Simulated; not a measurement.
# Germanium under biaxial strain, [111] free, part 2 of 3

How do the gap, the valleys and the masses of Germanium change in a film strained to its substrate, grown along [111]? The cell was relaxed beforehand at this level; its volume lies 0.7 % over that of the starting entry.

DFT r2SCAN, spin-orbit coupling, plane waves, PAW; PAW set soft_1.

So far, gap on the ground-state mesh (eV): step 2 (tight relaxation) 0.281; step 4 (band edges, strain +0 %) 0.281; step 6 (band edges, strain -0.5 %) 0.330; step 8 (band edges, strain +0.5 %) 0.179.

### 9. Cell, strain -1 %

The cell differs from the one that the last finished run ended in (α 60.3 → 59.4°, β 60.3 → 59.4°, γ 60.3 → 59.4°; other edges change by under 0.2 %).

Contents of input.yaml:

```yaml
crystal:
  lattice:
    - [0.0253912074, 2.8326902124, 2.8326902124]
    - [2.8326902124, 0.0253912074, 2.8326902124]
    - [2.8326902124, 2.8326902124, 0.0253912074]
  atoms:
    - { symbol: Ge, position: [0.5, 0.5, 0.5] }
    - { symbol: Ge, position: [0.75, 0.75, 0.75] }
kpoints:
  mp_grid: { grid: [8, 8, 8] }
hamiltonian:
  xc: r2scan
  pseudopotentials: { kind: paw_fr, paw: { folder: soft_1 } }
scf:
  occupations: { method: gaussian, width: 0.02 }
output:
  forces: true
  stress: true
  eigenvalues: true
magnetization:
  noncollinear: true
  spin_orbit: true
relax:
  adjacent_minimum: "off"
  f_tol: 0.001
  max_steps: 60
```

Command:

```
$ dft run input.yaml --threads 4 --pin off --max-ram 9216MiB --backend cpu --events-out ev --progress --plain --runs-dir out
```

Numbers of over 12 decimals in the logs are rounded to 6 here.

What it wrote:

```text
[...]
Crystal: 2 atoms, lattice volume = 44.849 Å³
Basis set: ecut = 500 eV, 1145 PW (Γ), exchange–correlation on 120×120×120 points (64 copies of the dense FFT grid, shifted against one another)
Bands: 36, of which v1, the nominal top of the filled ones, is band 28 counted from 1 (27 counted from 0)
[...]
k-point 64: bands = [... 24 lower, 6.9579, 6.9579, 7.1424, 7.1424, 9.1244, 9.1244, 12.4981, 12.4981, ... 4 higher]
--- Relaxed structure (4 steps of the walk, 4 accepted, 0 SCFs on fresh bases) ---
  F+E_penalty+E_count = -8600.35149094 eV   max|allowed force component| = 5.178e-6 eV/Å
  atoms:
    - { symbol: Ge, position: [0.500550, 0.500550, 0.500550] }
    - { symbol: Ge, position: [0.749450, 0.749450, 0.749450] }
[key lines of the parts left out:]
SCF converged after 2 iterations
Magnetization: |M| = 0.0000 μB,  M = (+0.0000, +0.0000, +0.0000) μB
Free energy (F): -8600.351491 eV
Fermi energy:    8.765281 eV
P = ⅓ Tr σ = 1.2582 GPa (12.582 kbar)
```

It took 39 s on 4 threads of Intel Xeon at 2.70GHz, shared host; peak memory 0.77 GiB.

Relaxation path:

```
step  energy less that of the first step (eV)  largest force component (eV/Å)
   1                                   0.0000                          0.0741
   2                                  -0.0007                          0.0012
   3                                  -0.0007                          0.0012
   4                                  -0.0007                          0.0000
```

Forces are held to the 12 operations that the run works with; a distortion that breaks them can't arise in this run.

The relaxed structure:

```
Ge
1.0
     0.02539    2.83269    2.83269
     2.83269    0.02539    2.83269
     2.83269    2.83269    0.02539
Ge
2
Direct
  0.50055 0.50055 0.50055
  0.74945 0.74945 0.74945
```

With a free strain of +0.34 %, built into this cell, the stress on the free axis is gone.

### 10. Band edges, strain -1 %

Contents of input.yaml:

```yaml
crystal:
  lattice:
    - [0.0253912074, 2.8326902124, 2.8326902124]
    - [2.8326902124, 0.0253912074, 2.8326902124]
    - [2.8326902124, 2.8326902124, 0.0253912074]
  atoms:
    - { symbol: Ge, position: [0.5005501261, 0.5005501261, 0.5005501261] }
    - { symbol: Ge, position: [0.7494498739, 0.7494498739, 0.7494498739] }
kpoints:
  mp_grid: { grid: [8, 8, 8] }
hamiltonian:
  xc: r2scan
  pseudopotentials: { kind: paw_fr, paw: { folder: soft_1 } }
scf:
  occupations: { method: gaussian, width: 0.01 }
  n_extra_bands: 16
output:
  eigenvalues: true
  eigenstates:
    kpoints:
      - [0.0, 0.0, 0.0]
      - [3.2329e-05, 0.003606693, 0.003606693]
      - [0.003606693, 3.2329e-05, 0.003606693]
      - [0.003606693, 0.003606693, 3.2329e-05]
      - [0.002573177, 0.002573177, 0.005100634]
      - [-0.002527457, 0.002527457, 0.0]
      - [0.002573177, 0.005100634, 0.002573177]
      - [-0.002527457, 0.0, 0.002527457]
      [... 257 more points cut here ...]
magnetization:
  noncollinear: true
  spin_orbit: true
checkpoint:
  read: start.run
  write: ck
  compress: false
  write_wavefunctions: false
  write_every: 100000
```

What it wrote:

```text
[...]
Crystal: 2 atoms, lattice volume = 44.849 Å³
Basis set: ecut = 500 eV, 1145 PW (Γ), exchange–correlation on 120×120×120 points (64 copies of the dense FFT grid, shifted against one another)
Bands: 44, of which v1, the nominal top of the filled ones, is band 28 counted from 1 (27 counted from 0)
Symmetry: 12 space group operations + 12 with time reversal
[...]
k-point 0: bands = [... 24 lower, 8.5410, 8.5410, 8.6103, 8.6103, 8.9999, 8.9999, 11.0521, 11.0521, ... 12 higher]
  k-point 1: bands = [... 24 lower, 7.9949, 7.9949, 8.2048, 8.2048, 9.8121, 9.8121, 11.5827, 11.5827, ... 12 higher]
  k-point 2: bands = [... 24 lower, 7.4119, 7.4119, 7.6110, 7.6110, 9.4237, 9.4237, 12.2677, 12.2677, ... 12 higher]
  k-point 64: bands = [... 24 lower, 6.9579, 6.9579, 7.1424, 7.1424, 9.1244, 9.1244, 12.4981, 12.4981, ... 12 higher]
[key lines of the parts left out:]
SCF converged after 2 iterations
Magnetization: |M| = 0.0000 μB,  M = (+0.0000, +0.0000, +0.0000) μB
Free energy (F): -8600.351491 eV
Fermi energy:    8.765805 eV
```

Elapsed: 34 s, on 4 threads; peak memory 0.98 GiB.

Principal masses from central differences at 0.008 and 0.03 1/Å; none where several bands meet, where no mass tensor could be fitted or where the gap at the point is too small for a parabola; none for the valence maximum, since another band lies close below it and the curvature changes within a few kT or between the two step lengths. Band extrema:

```
      band  point        k1      k2      k3  valleys in the zone  degeneracy  E - E_VBM (eV)  direct gap there (eV)  m1 (m_e)  m2 (m_e)  m3 (m_e)  DOS mass of one valley (m_e)  conductivity mass (m_e)  non-parabolicity (1/eV)
conduction      Γ         0       0       0                    1           2          0.3895                 0.3895    0.0229    0.0229     0.023                         0.023                    0.023                      2.2
conduction      L         0     0.5       0                    3           2          0.3113                  1.875    0.0793    0.0815      1.66                          0.22                    0.118                     0.49
conduction      L       0.5     0.5     0.5                    1           2           0.514                  1.982    0.0825    0.0825      1.69                         0.226                    0.121                     0.49
conduction    Γ-X  -3.00e-4  0.4045  0.4045                    6           2          0.6264                  3.802     0.165      0.21     0.938                          0.32                    0.253                        -
   valence      Γ         0       0       0                    1           2               0                 0.3895         -         -         -                             -                        -                        -
```

The gap is 0.311 eV, +30 meV against the first member of the series.

### 11. Cell, strain +1 %

The cell differs from the one that the last finished run ended in (a 4.006 → 4.015 Å, b 4.006 → 4.015 Å, c 4.006 → 4.015 Å, α 59.4 → 60.6°, β 59.4 → 60.6°, γ 59.4 → 60.6°).

input.yaml, the sections that differ from step 10:

```yaml
crystal:
  lattice:
    - [-0.0250317832, 2.838980333, 2.838980333]
    - [2.838980333, -0.0250317832, 2.838980333]
    - [2.838980333, 2.838980333, -0.0250317832]
  atoms:
    - { symbol: Ge, position: [0.5, 0.5, 0.5] }
    - { symbol: Ge, position: [0.75, 0.75, 0.75] }
scf:
  occupations: { method: gaussian, width: 0.02 }
output:
  forces: true
  stress: true
  eigenvalues: true
relax:
  adjacent_minimum: "off"
  f_tol: 0.001
  max_steps: 60
# kpoints, hamiltonian, magnetization: as in step 10
# checkpoint: removed
```

What it wrote:

```text
[...]
Crystal: 2 atoms, lattice volume = 46.369 Å³
Basis set: ecut = 500 eV, 1229 PW (Γ), exchange–correlation on 120×120×120 points (64 copies of the dense FFT grid, shifted against one another)
Bands: 36, of which v1, the nominal top of the filled ones, is band 28 counted from 1 (27 counted from 0)
[...]
k-point 64: bands = [... 24 lower, 6.4297, 6.4297, 6.6084, 6.6084, 8.2800, 8.2800, 11.9245, 11.9245, ... 4 higher]
--- Relaxed structure (4 steps of the walk, 4 accepted, 0 SCFs on fresh bases) ---
  F+E_penalty+E_count = -8600.35178135 eV   max|allowed force component| = 2.392e-6 eV/Å
  atoms:
    - { symbol: Ge, position: [0.499483, 0.499483, 0.499483] }
    - { symbol: Ge, position: [0.750517, 0.750517, 0.750517] }
[key lines of the parts left out:]
SCF converged after 2 iterations
Magnetization: |M| = 0.0000 μB,  M = (+0.0000, +0.0000, +0.0000) μB
Free energy (F): -8600.351781 eV
Fermi energy:    8.203288 eV
P = ⅓ Tr σ = -1.1445 GPa (-11.445 kbar)
```

Elapsed: 43 s, on 4 threads; peak memory 0.76 GiB.

With a free strain of -0.32 %, built into this cell, the stress on the free axis is gone.

### 12. Band edges, strain +1 %

Contents of input.yaml:

```yaml
crystal:
  lattice:
    - [-0.0250317832, 2.838980333, 2.838980333]
    - [2.838980333, -0.0250317832, 2.838980333]
    - [2.838980333, 2.838980333, -0.0250317832]
  atoms:
    - { symbol: Ge, position: [0.4994830392, 0.4994830392, 0.4994830392] }
    - { symbol: Ge, position: [0.7505169608, 0.7505169608, 0.7505169608] }
kpoints:
  mp_grid: { grid: [8, 8, 8] }
hamiltonian:
  xc: r2scan
  pseudopotentials: { kind: paw_fr, paw: { folder: soft_1 } }
scf:
  occupations: { method: gaussian, width: 0.01 }
  n_extra_bands: 16
output:
  eigenvalues: true
  eigenstates:
    kpoints:
      - [0.0, 0.0, 0.0]
      - [-3.1871e-05, 0.003614702, 0.003614702]
      - [0.003614702, -3.1871e-05, 0.003614702]
      - [0.003614702, 0.003614702, -3.1871e-05]
      - [0.002533444, 0.002533444, 0.005111961]
      - [-0.002578517, 0.002578517, 0.0]
      - [0.002533444, 0.005111961, 0.002533444]
      - [-0.002578517, 0.0, 0.002578517]
      [... 257 more points cut here ...]
magnetization:
  noncollinear: true
  spin_orbit: true
checkpoint:
  read: start.run
  write: ck
  compress: false
  write_wavefunctions: false
  write_every: 100000
```

What it wrote:

```text
[...]
Crystal: 2 atoms, lattice volume = 46.369 Å³
Basis set: ecut = 500 eV, 1229 PW (Γ), exchange–correlation on 120×120×120 points (64 copies of the dense FFT grid, shifted against one another)
Bands: 44, of which v1, the nominal top of the filled ones, is band 28 counted from 1 (27 counted from 0)
Symmetry: 12 space group operations + 12 with time reversal
[...]
k-point 0: bands = [... 24 lower, 8.0928, 8.0928, 8.1677, 8.1677, 8.2389, 8.2389, 10.5988, 10.5988, ... 12 higher]
  k-point 1: bands = [... 24 lower, 7.6056, 7.6056, 7.8072, 7.8072, 9.2689, 9.2689, 11.1298, 11.1298, ... 12 higher]
  k-point 2: bands = [... 24 lower, 7.0526, 7.0526, 7.2445, 7.2445, 8.9429, 8.9429, 11.8013, 11.8013, ... 12 higher]
  k-point 64: bands = [... 24 lower, 6.4297, 6.4297, 6.6084, 6.6084, 8.2800, 8.2800, 11.9245, 11.9245, ... 12 higher]
[key lines of the parts left out:]
SCF converged after 2 iterations
Magnetization: |M| = 0.0000 μB,  M = (+0.0000, +0.0000, +0.0000) μB
Free energy (F): -8600.351781 eV
Fermi energy:    8.203289 eV
```

Elapsed: 39 s, on 4 threads; peak memory 1 GiB.

Principal masses from central differences at 0.008 and 0.03 1/Å; none where several bands meet, where no mass tensor could be fitted or where the gap at the point is too small for a parabola; none for the valence maximum, since another band lies close below it and the curvature changes within a few kT or between the two step lengths. Band extrema:

```
      band  point        k1      k2      k3  valleys in the zone  degeneracy  E - E_VBM (eV)  direct gap there (eV)  m1 (m_e)  m2 (m_e)  m3 (m_e)  DOS mass of one valley (m_e)  conductivity mass (m_e)  non-parabolicity (1/eV)
conduction      Γ         0       0       0                    1           2          0.0712                 0.0712         -         -         -                             -                        -                        -
conduction      L         0     0.5       0                    3           2          0.2984                  1.762    0.0771    0.0791      1.66                         0.217                    0.114                     0.52
conduction      L       0.5     0.5     0.5                    1           2          0.1123                  1.672     0.076     0.076      1.62                         0.211                    0.111                     0.54
conduction    Γ-X  -1.00e-4  0.4038  0.4038                    6           2          0.6704                  3.729     0.168     0.212     0.938                         0.322                    0.256                        -
   valence      Γ         0       0       0                    1           2               0                 0.0712         -         -         -                             -                        -                        -
```

The gap is 0.071 eV, -210 meV against the first member of the series.

### 13. Cell, strain -1.5 %

The cell differs from the one that the last finished run ended in (a 4.015 → 4.004 Å, b 4.015 → 4.004 Å, c 4.015 → 4.004 Å, α 60.6 → 59.1°, β 60.6 → 59.1°, γ 60.6 → 59.1°).

input.yaml, the sections that differ from step 12:

```yaml
crystal:
  lattice:
    - [0.038211077, 2.8313318042, 2.8313318042]
    - [2.8313318042, 0.038211077, 2.8313318042]
    - [2.8313318042, 2.8313318042, 0.038211077]
  atoms:
    - { symbol: Ge, position: [0.5, 0.5, 0.5] }
    - { symbol: Ge, position: [0.75, 0.75, 0.75] }
scf:
  occupations: { method: gaussian, width: 0.02 }
output:
  forces: true
  stress: true
  eigenvalues: true
relax:
  adjacent_minimum: "off"
  f_tol: 0.001
  max_steps: 60
# kpoints, hamiltonian, magnetization: as in step 12
# checkpoint: removed
```

What it wrote:

```text
[...]
Crystal: 2 atoms, lattice volume = 44.476 Å³
Basis set: ecut = 500 eV, 1123 PW (Γ), exchange–correlation on 120×120×120 points (64 copies of the dense FFT grid, shifted against one another)
Bands: 36, of which v1, the nominal top of the filled ones, is band 28 counted from 1 (27 counted from 0)
[...]
k-point 64: bands = [... 24 lower, 7.0967, 7.0967, 7.2827, 7.2827, 9.3462, 9.3462, 12.6470, 12.6470, ... 4 higher]
--- Relaxed structure (3 steps of the walk, 3 accepted, 0 SCFs on fresh bases) ---
  F+E_penalty+E_count = -8600.34474822 eV   max|allowed force component| = 8.474e-4 eV/Å
  atoms:
    - { symbol: Ge, position: [0.500844, 0.500844, 0.500844] }
    - { symbol: Ge, position: [0.749156, 0.749156, 0.749156] }
[key lines of the parts left out:]
SCF converged after 2 iterations
Magnetization: |M| = 0.0000 μB,  M = (+0.0000, +0.0000, +0.0000) μB
Free energy (F): -8600.344748 eV
Fermi energy:    8.890609 eV
P = ⅓ Tr σ = 1.9287 GPa (19.287 kbar)
```

Elapsed: 37 s, on 4 threads; peak memory 0.75 GiB.

With a free strain of +0.52 %, built into this cell, the stress on the free axis is gone.

### 14. Band edges, strain -1.5 %

Contents of input.yaml:

```yaml
crystal:
  lattice:
    - [0.038211077, 2.8313318042, 2.8313318042]
    - [2.8313318042, 0.038211077, 2.8313318042]
    - [2.8313318042, 2.8313318042, 0.038211077]
  atoms:
    - { symbol: Ge, position: [0.5008442186, 0.5008442186, 0.5008442186] }
    - { symbol: Ge, position: [0.7491557814, 0.7491557814, 0.7491557814] }
kpoints:
  mp_grid: { grid: [8, 8, 8] }
hamiltonian:
  xc: r2scan
  pseudopotentials: { kind: paw_fr, paw: { folder: soft_1 } }
scf:
  occupations: { method: gaussian, width: 0.01 }
  n_extra_bands: 16
output:
  eigenvalues: true
  eigenstates:
    kpoints:
      - [0.0, 0.0, 0.0]
      - [4.8652e-05, 0.003604964, 0.003604964]
      - [0.003604964, 4.8652e-05, 0.003604964]
      - [0.003604964, 0.003604964, 4.8652e-05]
      - [0.002583496, 0.002583496, 0.005098188]
      - [-0.002514692, 0.002514692, 0.0]
      - [0.002583496, 0.005098188, 0.002583496]
      - [-0.002514692, 0.0, 0.002514692]
      [... 257 more points cut here ...]
magnetization:
  noncollinear: true
  spin_orbit: true
checkpoint:
  read: start.run
  write: ck
  compress: false
  write_wavefunctions: false
  write_every: 100000
```

What it wrote:

```text
[...]
Crystal: 2 atoms, lattice volume = 44.476 Å³
Basis set: ecut = 500 eV, 1123 PW (Γ), exchange–correlation on 120×120×120 points (64 copies of the dense FFT grid, shifted against one another)
Bands: 44, of which v1, the nominal top of the filled ones, is band 28 counted from 1 (27 counted from 0)
Symmetry: 12 space group operations + 12 with time reversal
[...]
k-point 0: bands = [... 24 lower, 8.6497, 8.6497, 8.7474, 8.7474, 9.1766, 9.1766, 11.1585, 11.1585, ... 12 higher]
  k-point 1: bands = [... 24 lower, 8.0796, 8.0796, 8.3197, 8.3197, 9.9383, 9.9383, 11.6819, 11.6819, ... 12 higher]
  k-point 2: bands = [... 24 lower, 7.4934, 7.4934, 7.7139, 7.7139, 9.5434, 9.5434, 12.3722, 12.3722, ... 12 higher]
  k-point 64: bands = [... 24 lower, 7.0967, 7.0967, 7.2827, 7.2827, 9.3462, 9.3462, 12.6470, 12.6470, ... 12 higher]
[key lines of the parts left out:]
SCF converged after 3 iterations
Magnetization: |M| = 0.0000 μB,  M = (+0.0000, +0.0000, +0.0000) μB
Free energy (F): -8600.344748 eV
Fermi energy:    8.891174 eV
```

Run time: 36 s. Hardware: 4 threads; peak memory 0.96 GiB.

Principal masses from central differences at 0.008 and 0.03 1/Å; none where several bands meet, where no mass tensor could be fitted or where the gap at the point is too small for a parabola; none for the valence maximum, since another band lies close below it and the curvature changes within a few kT or between the two step lengths. Band extrema:

```
      band  point        k1      k2      k3  valleys in the zone  degeneracy  E - E_VBM (eV)  direct gap there (eV)  m1 (m_e)  m2 (m_e)  m3 (m_e)  DOS mass of one valley (m_e)  conductivity mass (m_e)  non-parabolicity (1/eV)
conduction      Γ         0       0       0                    1           2          0.4292                 0.4292    0.0253    0.0262    0.0262                        0.0259                   0.0259                        2
conduction      L         0     0.5       0                    3           2           0.288                  1.896    0.0793    0.0826      1.66                         0.222                    0.118                     0.49
conduction      L       0.5     0.5     0.5                    1           2          0.5989                  2.063    0.0842    0.0842      1.71                          0.23                    0.123                     0.46
conduction    Γ-X  -6.00e-4  0.4064  0.4064                    6           2          0.5833                   3.79     0.157     0.227     0.981                         0.327                    0.254                        -
   valence      Γ         0       0       0                    1           2               0                 0.4292         -         -         -                             -                        -                        -
```

The gap is 0.288 eV, +7 meV against the first member of the series.

### 15. Cell, strain +1.5 %

The cell differs from the one that the last finished run ended in (a 4.004 → 4.018 Å, b 4.004 → 4.018 Å, c 4.004 → 4.018 Å, α 59.1 → 60.9°, β 59.1 → 60.9°, γ 59.1 → 60.9°).

input.yaml, the sections that differ from step 14:

```yaml
crystal:
  lattice:
    - [-0.0373154563, 2.8408749377, 2.8408749377]
    - [2.8408749377, -0.0373154563, 2.8408749377]
    - [2.8408749377, 2.8408749377, -0.0373154563]
  atoms:
    - { symbol: Ge, position: [0.5, 0.5, 0.5] }
    - { symbol: Ge, position: [0.75, 0.75, 0.75] }
scf:
  occupations: { method: gaussian, width: 0.02 }
output:
  forces: true
  stress: true
  eigenvalues: true
relax:
  adjacent_minimum: "off"
  f_tol: 0.001
  max_steps: 60
# kpoints, hamiltonian, magnetization: as in step 14
# checkpoint: removed
```

What it wrote:

```text
[...]
Crystal: 2 atoms, lattice volume = 46.758 Å³
Basis set: ecut = 500 eV, 1229 PW (Γ), exchange–correlation on 120×120×120 points (64 copies of the dense FFT grid, shifted against one another)
Bands: 36, of which v1, the nominal top of the filled ones, is band 28 counted from 1 (27 counted from 0)
[...]
k-point 64: bands = [... 24 lower, 6.3032, 6.3032, 6.4805, 6.4805, 8.0755, 8.0755, 11.7843, 11.7843, ... 4 higher]
--- Relaxed structure (4 steps of the walk, 4 accepted, 0 SCFs on fresh bases) ---
  F+E_penalty+E_count = -8600.34585902 eV   max|allowed force component| = 2.690e-5 eV/Å
  atoms:
    - { symbol: Ge, position: [0.499160, 0.499160, 0.499160] }
    - { symbol: Ge, position: [0.750840, 0.750840, 0.750840] }
[key lines of the parts left out:]
SCF converged after 2 iterations
Magnetization: |M| = 0.0000 μB,  M = (+0.0000, +0.0000, +0.0000) μB
Free energy (F): -8600.345859 eV
Fermi energy:    8.057053 eV
P = ⅓ Tr σ = -1.5721 GPa (-15.721 kbar)
```

The job ended after 35 s (4 threads; peak memory 0.78 GiB; 2.2 min of CPU time).

With a free strain of -0.47 %, built into this cell, the stress on the free axis is gone.

[end of part 2 of 3]

[Launcher and loader lines and one remark on files are left out of these logs.]

[Logs are printed without paths, hosts, clocks, repeated set-up lines and the standing remarks that a program may print on its own settings, such as how far it seeks lower states.]

[Hosts, paths, dates, database ids (printed as entryN), source tags and the programs' standing remarks are cut or masked in the printed files.]
